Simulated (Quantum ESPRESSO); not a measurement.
**KBr (Fm-3m): phonons by level of theory**

Wanted: the same phonon run on KBr (Fm-3m) at several levels.

Calculated with Quantum ESPRESSO 7.5; DFT LDA, scalar-relativistic, plane waves, PseudoDojo norm-conserving pseudopotentials.

Report form: the programs' logs are mostly left out.

## Step 1: The structure

Symmetry: Fm-3m, No. 225, cubic system. The conventional cell has a = 6.600 Å, b = 6.600 Å, c = 6.600 Å, α = 90.00°, β = 90.00°, γ = 90.00°. Nearest to K lie 6 Br at 3.30 Å. Nearest to Br lie 6 K at 3.30 Å. Farther neighbours and most contacts between anions are not listed.

## Step 2: A probe with smearing

A cheap run with smearing and empty bands tells whether the crystal has a gap, which decides between fixed occupations and smearing later on.

probe.in

```
&control
   calculation = 'scf'
   prefix = 'x'
   outdir = './tmp'
   pseudo_dir = './pseudo'
   tprnfor = .true.
   tstress = .true.
   verbosity = 'high'
/
&system
   ibrav = 0
   nat = 2
   ntyp = 2
   ecutwfc = 72.0
   occupations = 'smearing'
   smearing = 'gaussian'
   degauss = 0.01
/
&electrons
   conv_thr = 1.0d-07
   mixing_beta = 0.7
   electron_maxstep = 100
/
ATOMIC_SPECIES
 K      39.0983  K.upf
 Br     79.9040  Br.upf
CELL_PARAMETERS angstrom
     0.000000000    3.300000000    3.300000000
     3.300000000    0.000000000    3.300000000
     3.300000000    3.300000000    0.000000000
ATOMIC_POSITIONS crystal
 K      0.000000000   0.000000000   0.000000000
 Br     0.500000000   0.500000000   0.500000000
K_POINTS automatic
 6 6 6 0 0 0
```

On the command line:

```console
$ OMP_NUM_THREADS=1 mpirun -n 4 pw.x -nk 4 -in probe.in > probe.out
```

Wall time 11 s (4 MPI ranks of Intel Xeon at 2.70GHz, shared host); 41 s of CPU time.

This step gave:

- volume per atom: 35.94 Å³
- pressure: -1.662 GPa
- gap on the k-mesh: 4.032 eV

A gap of 4.0 eV opens on this mesh, so the crystal is taken as an insulator; the start stands at -1.7 GPa.

## Step 3: Relaxation

The relaxation runs at a cutoff a fifth above that of the response, since stress converges more slowly with the basis than frequencies do. Forces and stress are brought to rest with tight thresholds.

relax.in

```
&control
   calculation = 'vc-relax'
   prefix = 'x'
   outdir = './tmp'
   pseudo_dir = './pseudo'
   tprnfor = .true.
   tstress = .true.
   forc_conv_thr = 2.0d-05
   etot_conv_thr = 1.0d-07
   nstep = 40
/
&system
   ibrav = 0
   nat = 2
   ntyp = 2
   ecutwfc = 86
   occupations = 'fixed'
   nbnd = 10
/
&electrons
   conv_thr = 1.0d-11
   mixing_beta = 0.7
   electron_maxstep = 100
/
&ions
/
&cell
   press_conv_thr = 0.2
/
ATOMIC_SPECIES
 K      39.0983  K.upf
 Br     79.9040  Br.upf
CELL_PARAMETERS angstrom
     0.000000000    3.300000000    3.300000000
     3.300000000    0.000000000    3.300000000
     3.300000000    3.300000000    0.000000000
ATOMIC_POSITIONS crystal
 K      0.000000000   0.000000000   0.000000000
 Br     0.500000000   0.500000000   0.500000000
K_POINTS automatic
 6 6 6 0 0 0
```

On the command line:

```console
$ OMP_NUM_THREADS=1 mpirun -n 4 pw.x -nk 4 -in relax.in > relax.out
```

Wall time 63 s (4 MPI ranks).

The steps of the relaxation:

```
step  energy less that of the first step (eV)  largest force (eV/Å)  pressure (GPa)  volume (Å³)
   1                                   0.0000                0.0000           -1.66        71.87
   2                                  -0.0061                0.0000           -1.56        71.27
   3                                  -0.0144                0.0000           -1.40        70.37
   4                                  -0.0250                0.0000           -1.14        69.03
   5                                  -0.0363                0.0000           -0.69        67.05
   6                                  -0.0416                0.0000            0.11        64.26
   7                                  -0.0418                0.0000           -0.01        64.64
   8                                  -0.0418                0.0000            0.00        64.61
   9                                  -0.0417                0.0000            0.00        64.61
```

```
conventional cell, symmetrised  before  after   change
                         a (Å)   6.600  6.370   -3.5 %
                         b (Å)   6.600  6.370   -3.5 %
                         c (Å)   6.600  6.370   -3.5 %
              volume (Å³/atom)   35.94  32.31  -10.1 %
```

The relaxed structure:

```
CELL_PARAMETERS angstrom
0.00000 3.18493 3.18493
3.18493 0.00000 3.18493
3.18493 3.18493 0.00000
ATOMIC_POSITIONS crystal
K 0.00000 0.00000 0.00000
Br 0.50000 0.50000 0.50000
```

The last row of the table of steps is pw.x's closing run on a basis chosen anew for the final cell, so its energy can jump.

Numbers from this step:

```
volume per atom   : 32.31 Å³
pressure          : 0 GPa
gap on the k-mesh : 4.325 eV
```

The volume changes by -10.1 % from the cell with which this run began.

## Step 4: Ground state

The response is built on this ground state, so it is converged far tighter than an energy would need. With a gap, occupations are fixed, which also allows the response to an electric field.

scf.in

```
&control
   calculation = 'scf'
   prefix = 'x'
   outdir = './tmp'
   pseudo_dir = './pseudo'
   tprnfor = .true.
   tstress = .true.
/
&system
   ibrav = 0
   nat = 2
   ntyp = 2
   ecutwfc = 72.0
   occupations = 'fixed'
   nbnd = 10
/
&electrons
   conv_thr = 1.0d-12
   mixing_beta = 0.7
   electron_maxstep = 100
/
ATOMIC_SPECIES
 K      39.0983  K.upf
 Br     79.9040  Br.upf
CELL_PARAMETERS angstrom
     0.000000000    3.184931703    3.184931703
     3.184931703    0.000000000    3.184931703
     3.184931703    3.184931703    0.000000000
ATOMIC_POSITIONS crystal
 K      0.000000000   0.000000000   0.000000000
 Br     0.500000000   0.500000000   0.500000000
K_POINTS automatic
 6 6 6 0 0 0
```

On the command line:

```console
$ OMP_NUM_THREADS=1 mpirun -n 4 pw.x -nk 4 -in scf.in > scf.out
```

It took 8.9 s on 4 MPI ranks.

Numbers from this step:

* pressure: -0.005 GPa

The cell stands at -0.005 GPa, close enough for phonons.

## Step 5: Zone-centre response

At q = 0 one unit cell holds all displacements; symmetry groups them into irreducible representations that are solved one by one. The response to a field gives ε∞ and the Born charges, which polar modes need.

ph.in

```
phonons
&inputph
   prefix = 'x'
   outdir = './tmp'
   fildyn = 'g.dyn'
   tr2_ph = 1.0d-18
   epsil = .true.
/
0.000000000000 0.000000000000 0.000000000000
```

On the command line:

```console
$ OMP_NUM_THREADS=1 mpirun -n 4 ph.x -nk 4 -in ph.in > ph.out
```

The job ended after 2.2 min (4 MPI ranks; 8.9 min of CPU time).

This step gave:

| Property | Result |
| --- | --- |
| miss of the charge sum rule | 0.002540 e |
| largest acoustic frequency at the zone centre before the sum rule | -0.34 cm⁻¹ |
| highest optical zone-centre mode (no LO-TO term) | 130.1 cm⁻¹ |
| lowest optical zone-centre mode | 130.1 cm⁻¹ |
| mean high-frequency dielectric constant | 2.766 |
| largest Born charge in size (third of the trace) | 1.104 e |

Born charge (rows field, columns displacement), before the sum rule (e), principal values of the symmetric part by kind of site:

```
atom  atoms with these values    low  middle   high   mean
  K1                        1   1.10    1.10   1.10   1.10
 Br2                        1  -1.10   -1.10  -1.10  -1.10
```

In full for Br2:

```
-1.10  0.00  0.00
 0.00 -1.10  0.00
 0.00  0.00 -1.10
```

High-frequency dielectric tensor:

```
2.77 0.00 0.00
0.00 2.77 0.00
0.00 0.00 2.77
```

The acoustic modes at Γ come out as far as 0.3 cm⁻¹ from zero, where they should vanish, a small numerical error; the Born charges miss their sum rule by 0.0025 e, which is good.

## Step 6: Modes with the sum rule

A rigid shift of the crystal must cost nothing, but grids and finite bases break this; the acoustic sum rule is imposed before the matrix is diagonalised again. With Born charges the intensities follow, and the static dielectric tensor.

dynmat.in

```
&input
   fildyn = 'g.dyn'
   asr = 'simple'
   fileig = 'dynmat.eig'
   lperm = .true.
/
```

On the command line:

```console
$ dynmat.x -in dynmat.in > dynmat.out
```

Run time: 0.73 s. Hardware: 1 thread.

This step gave:

```yaml
mean_static_dielectric_constant: 4.852
```

Unit eigenvectors of the mass-weighted matrix after the sum rule; no LO-TO term. Modes at Γ, with each element's share of the kinetic energy:

```
mode  frequency (cm⁻¹)  symmetry  K %  Br %
   1               0.0  acoustic   33    67
   2               0.0  acoustic   33    67
   3               0.0  acoustic   33    67
   4             130.1       T1u   67    33
   5             130.1       T1u   67    33
   6             130.1       T1u   67    33
```

Displacements in mode 5 (130.1 cm⁻¹), the largest set to 1:
```
K1   0.00  0.00  1.00
Br2  0.00  0.00 -0.49
```

Degenerate modes summed, no LO-TO term. Infrared lines, with heights relative to the strongest:

```
position (cm⁻¹)  lines merged  label  IR intensity, relative
            130             3    T1u                     100
```

Static dielectric tensor (ions relaxed, fixed cell):

```
4.85 0.00 0.00
0.00 4.85 0.00
0.00 0.00 4.85
```

The rule moves no optical mode by more than 0.1 cm⁻¹.

## Step 7: Modes along a direction of q (1 0 0)

A longitudinal polar mode sets up a macroscopic field that stiffens it; the term hangs on the direction from which q goes to zero.

dynmat.in

```
&input
   fildyn = 'g.dyn'
   asr = 'simple'
   fileig = 'dynmat.eig'
   q(1) = 1.0
   q(2) = 0.0
   q(3) = 0.0
/
```

On the command line:

```console
$ dynmat.x -in dynmat.in > dynmat.out
```

Elapsed: 0.73 s, on 1 thread.

Numbers from this step:

```
highest mode moved by the LO-TO term : 172.3 cm⁻¹
```

Zone-centre frequencies as printed; negative means imaginary. Modes:

```
mode  frequency (cm⁻¹)
   1                 0
   2                 0
   3                 0
   4             130.1
   5             130.1
   6             172.3
```

The field moves one mode, from 130 to 172 cm⁻¹; the others stay.

## Step 8: Relaxation, PBE, PseudoDojo NC

Each level has its own equilibrium cell, and frequencies belong to that cell.

The potential files change with the level, under the same file names as before.

This step: DFT PBE, scalar-relativistic, plane waves, PseudoDojo norm-conserving pseudopotentials (Quantum ESPRESSO 7.5).

relax.in, as its differences from that of step 3:

```diff
@@ -15,3 +15,3 @@
    ntyp = 2
-   ecutwfc = 86
+   ecutwfc = 89
    occupations = 'fixed'
@@ -33,5 +33,5 @@
 CELL_PARAMETERS angstrom
-     0.000000000    3.300000000    3.300000000
-     3.300000000    0.000000000    3.300000000
-     3.300000000    3.300000000    0.000000000
+     0.000000000    3.184931703    3.184931703
+     3.184931703    0.000000000    3.184931703
+     3.184931703    3.184931703    0.000000000
 ATOMIC_POSITIONS crystal
```

On the command line:

```console
$ OMP_NUM_THREADS=1 mpirun -n 4 pw.x -nk 4 -in relax.in > relax.out
```

Elapsed: 92 s, on 4 MPI ranks.

Relaxation path:

```
step  energy less that of the first step (eV)  largest force (eV/Å)  pressure (GPa)  volume (Å³)
   1                                   0.0000                0.0000            2.98        64.61
   2                                  -0.0172                0.0000            2.59        65.60
   3                                  -0.0335                0.0000            2.19        66.70
   4                                  -0.0535                0.0000            1.64        68.37
   5                                  -0.0738                0.0000            0.93        70.93
   6                                  -0.0856                0.0000            0.13        74.59
   7                                  -0.0858                0.0000            0.01        75.23
   8                                  -0.0858                0.0000            0.00        75.31
   9                                  -0.0858                0.0000            0.00        75.31
  10                                  -0.0859                0.0000            0.00        75.31
```

```
conventional cell, symmetrised  before  after   change
                         a (Å)   6.370  6.703   +5.2 %
                         b (Å)   6.370  6.703   +5.2 %
                         c (Å)   6.370  6.703   +5.2 %
              volume (Å³/atom)   32.31  37.65  +16.6 %
```

The relaxed structure:

```cif
data_structure
_symmetry_space_group_name_H-M 'P 1'
_symmetry_Int_Tables_number 1
_cell_length_a 4.7401
_cell_length_b 4.7401
_cell_length_c 4.7401
_cell_angle_alpha 60.000
_cell_angle_beta 60.000
_cell_angle_gamma 60.000
_cell_volume 75.31
loop_
_atom_site_label
_atom_site_type_symbol
_atom_site_fract_x
_atom_site_fract_y
_atom_site_fract_z
_atom_site_occupancy
K1 K 0.00000 0.00000 0.00000 1
Br2 Br 0.50000 0.50000 0.50000 1
```

Numbers from this step:

```yaml
volume_per_atom: 37.65 Å³
pressure: 0 GPa
gap_on_the_k_mesh: 4.314 eV
```

The volume changes by +16.6 % from the cell with which this run began.

## Step 9: Ground state, PBE, PseudoDojo NC

scf.in, as its differences from that of step 4:

```diff
@@ -12,3 +12,3 @@
    ntyp = 2
-   ecutwfc = 72.0
+   ecutwfc = 74.0
    occupations = 'fixed'
@@ -25,5 +25,5 @@
 CELL_PARAMETERS angstrom
-     0.000000000    3.184931703    3.184931703
-     3.184931703    0.000000000    3.184931703
-     3.184931703    3.184931703    0.000000000
+     0.000000000    3.351746152    3.351746152
+     3.351746152    0.000000000    3.351746152
+     3.351746152    3.351746152    0.000000000
 ATOMIC_POSITIONS crystal
```

On the command line:

```console
$ OMP_NUM_THREADS=1 mpirun -n 4 pw.x -nk 4 -in scf.in > scf.out
```

Wall time 13 s (4 MPI ranks).

Numbers from this step:

| Item | Value |
| --- | --- |
| pressure | -0.001 GPa |

## Step 10: Zone-centre response, PBE, PseudoDojo NC

It starts from a fresh copy of the ground state of step 9.

ph.in is that of step 5.

On the command line:

```console
$ OMP_NUM_THREADS=1 mpirun -n 4 ph.x -nk 4 -in ph.in > ph.out
```

It took 2.2 min on 4 MPI ranks; 8.7 min of CPU time.

This step gave:

```
miss of the charge sum rule                                       : 0.001870 e
largest acoustic frequency at the zone centre before the sum rule : -1.85 cm⁻¹
highest optical zone-centre mode (no LO-TO term)                  : 100.4 cm⁻¹
lowest optical zone-centre mode                                   : 100.4 cm⁻¹
mean high-frequency dielectric constant                           : 2.502
largest Born charge in size (third of the trace)                  : 1.137 e
```

Born charge (rows field, columns displacement), before the sum rule (e), principal values of the symmetric part by kind of site:

```
atom  atoms with these values    low  middle   high   mean
  K1                        1   1.14    1.14   1.14   1.14
 Br2                        1  -1.14   -1.14  -1.14  -1.14
```

In full for K1:

```
1.14 0.00 0.00
0.00 1.14 0.00
0.00 0.00 1.14
```

The acoustic modes at Γ come out as far as 1.9 cm⁻¹ from zero, where they should vanish, a small numerical error; the Born charges miss their sum rule by 0.0019 e, which is good.

## Step 11: Zone-centre analysis, PBE, PseudoDojo NC

dynmat.in

```
&input
   fildyn = 'g.dyn'
   asr = 'simple'
   fileig = 'dynmat.eig'
   lperm = .true.
/
```

On the command line:

```console
$ dynmat.x -in dynmat.in > dynmat.out
```

Elapsed: 0.71 s, on 1 thread.

Read from the output:

```yaml
mean_static_dielectric_constant: 5.692
```

Unit eigenvectors of the mass-weighted matrix after the sum rule; no LO-TO term. The modes at Γ (shares of kinetic energy by element, %):

```
mode  frequency (cm⁻¹)  symmetry  K %  Br %
   1               0.0  acoustic   33    67
   2               0.0  acoustic   33    67
   3               0.0  acoustic   33    67
   4             100.4       T1u   67    33
   5             100.4       T1u   67    33
   6             100.4       T1u   67    33
```

With PBE and PseudoDojo NC the highest optical mode lies at 100 cm⁻¹, -22.8 % from the first level, in a cell 16.6 % larger.

## Step 12: Check by a frozen phonon, PBE, PseudoDojo NC

The atoms are moved along one mode, by 0.015 Å at most in any Cartesian component, and the restoring forces give its frequency without the response code: a check of the response kernel of this functional.

frozen.in

```
&control
   calculation = 'scf'
   prefix = 'x'
   outdir = './tmp'
   pseudo_dir = './pseudo'
   tprnfor = .true.
/
&system
   ibrav = 0
   nat = 2
   ntyp = 2
   ecutwfc = 74.0
   occupations = 'fixed'
   nbnd = 10
/
&electrons
   conv_thr = 1.0d-11
   mixing_beta = 0.7
   electron_maxstep = 100
/
ATOMIC_SPECIES
 K      39.0983  K.upf
 Br     79.9040  Br.upf
CELL_PARAMETERS angstrom
     0.000000000    3.351746152    3.351746152
     3.351746152    0.000000000    3.351746152
     3.351746152    3.351746152    0.000000000
ATOMIC_POSITIONS crystal
 K     -0.003112231   0.003112231   0.001363049
 Br     0.501523005   0.498476995   0.499333044
K_POINTS automatic
 6 6 6 0 0 0
```

On the command line:

```console
$ OMP_NUM_THREADS=1 mpirun -n 4 pw.x -nk 4 -in frozen.in > frozen.out
```

Run time: 23 s. Hardware: 4 MPI ranks.

Read from the output:

- frequency from the forces: 100.4 cm⁻¹
- frequency from linear response: 100.4 cm⁻¹

The forces give 100.4 cm⁻¹ against 100.4 cm⁻¹ from linear response after the sum rule.

## Step 13: Modes along a direction of q (0 0 1)

dynmat.in

```
&input
   fildyn = 'g.dyn'
   asr = 'simple'
   fileig = 'dynmat.eig'
   q(1) = 0.0
   q(2) = 0.0
   q(3) = 1.0
/
```

On the command line:

```console
$ dynmat.x -in dynmat.in > dynmat.out
```

The job ended after 0.67 s (1 thread).

Numbers from this step:

```yaml
highest_mode_moved_by_the_lo_to_term: 151.4 cm⁻¹
```

Zone-centre frequencies as printed; negative means imaginary. Modes:

```
mode  frequency (cm⁻¹)
   1                 0
   2                 0
   3                 0
   4             100.4
   5             100.4
   6             151.4
```

The field moves one mode, from 100 to 151 cm⁻¹; the others stay.

## Step 14: Relaxing the cell and atoms, PBEsol, PseudoDojo NC

The potential files change with the level, under the same file names as before.

This step: DFT PBEsol, scalar-relativistic, plane waves, PseudoDojo norm-conserving pseudopotentials (Quantum ESPRESSO 7.5).

relax.in is that of step 8.

On the command line:

```console
$ OMP_NUM_THREADS=1 mpirun -n 4 pw.x -nk 4 -in relax.in > relax.out
```

Wall time 82 s (4 MPI ranks); 5.5 min of CPU time.

Step by step:

```
step  energy less that of the first step (eV)  largest force (eV/Å)  pressure (GPa)  volume (Å³)
   1                                   0.0000                0.0000            1.57        64.61
   2                                  -0.0048                0.0000            1.39        65.13
   3                                  -0.0094                0.0000            1.20        65.71
   4                                  -0.0152                0.0000            0.93        66.57
   5                                  -0.0213                0.0000            0.56        67.89
   6                                  -0.0252                0.0000            0.07        69.90
   7                                  -0.0252                0.0000            0.00        70.18
   8                                  -0.0252                0.0000            0.00        70.20
   9                                  -0.0253                0.0000            0.00        70.20
```

```
conventional cell, symmetrised  before  after  change
                         a (Å)   6.370  6.548  +2.8 %
                         b (Å)   6.370  6.548  +2.8 %
                         c (Å)   6.370  6.548  +2.8 %
              volume (Å³/atom)   32.31  35.10  +8.6 %
```

The relaxed structure:

```xyz
2
Lattice="0.0000 3.2742 3.2742 3.2742 0.0000 3.2742 3.2742 3.2742 0.0000" Properties=species:S:1:pos:R:3 pbc="T T T"
K     0.0000    0.0000    0.0000
Br    3.2742    3.2742    3.2742
```

Read from the output:

```
volume per atom   : 35.10 Å³
pressure          : 0 GPa
gap on the k-mesh : 4.340 eV
```

The volume changes by +8.6 % from the cell with which this run began.

[end of part 1 of 2]

[Host names and launcher messages were left out of these logs when they were recorded.]

[Logs are printed without paths, hosts, clocks, repeated set-up lines and the standing remarks that a program may print on its own settings, such as how far it seeks lower states.]

[Hosts, paths, dates, database ids (printed as entryN), source tags and the programs' standing remarks are cut or masked in the printed files.]
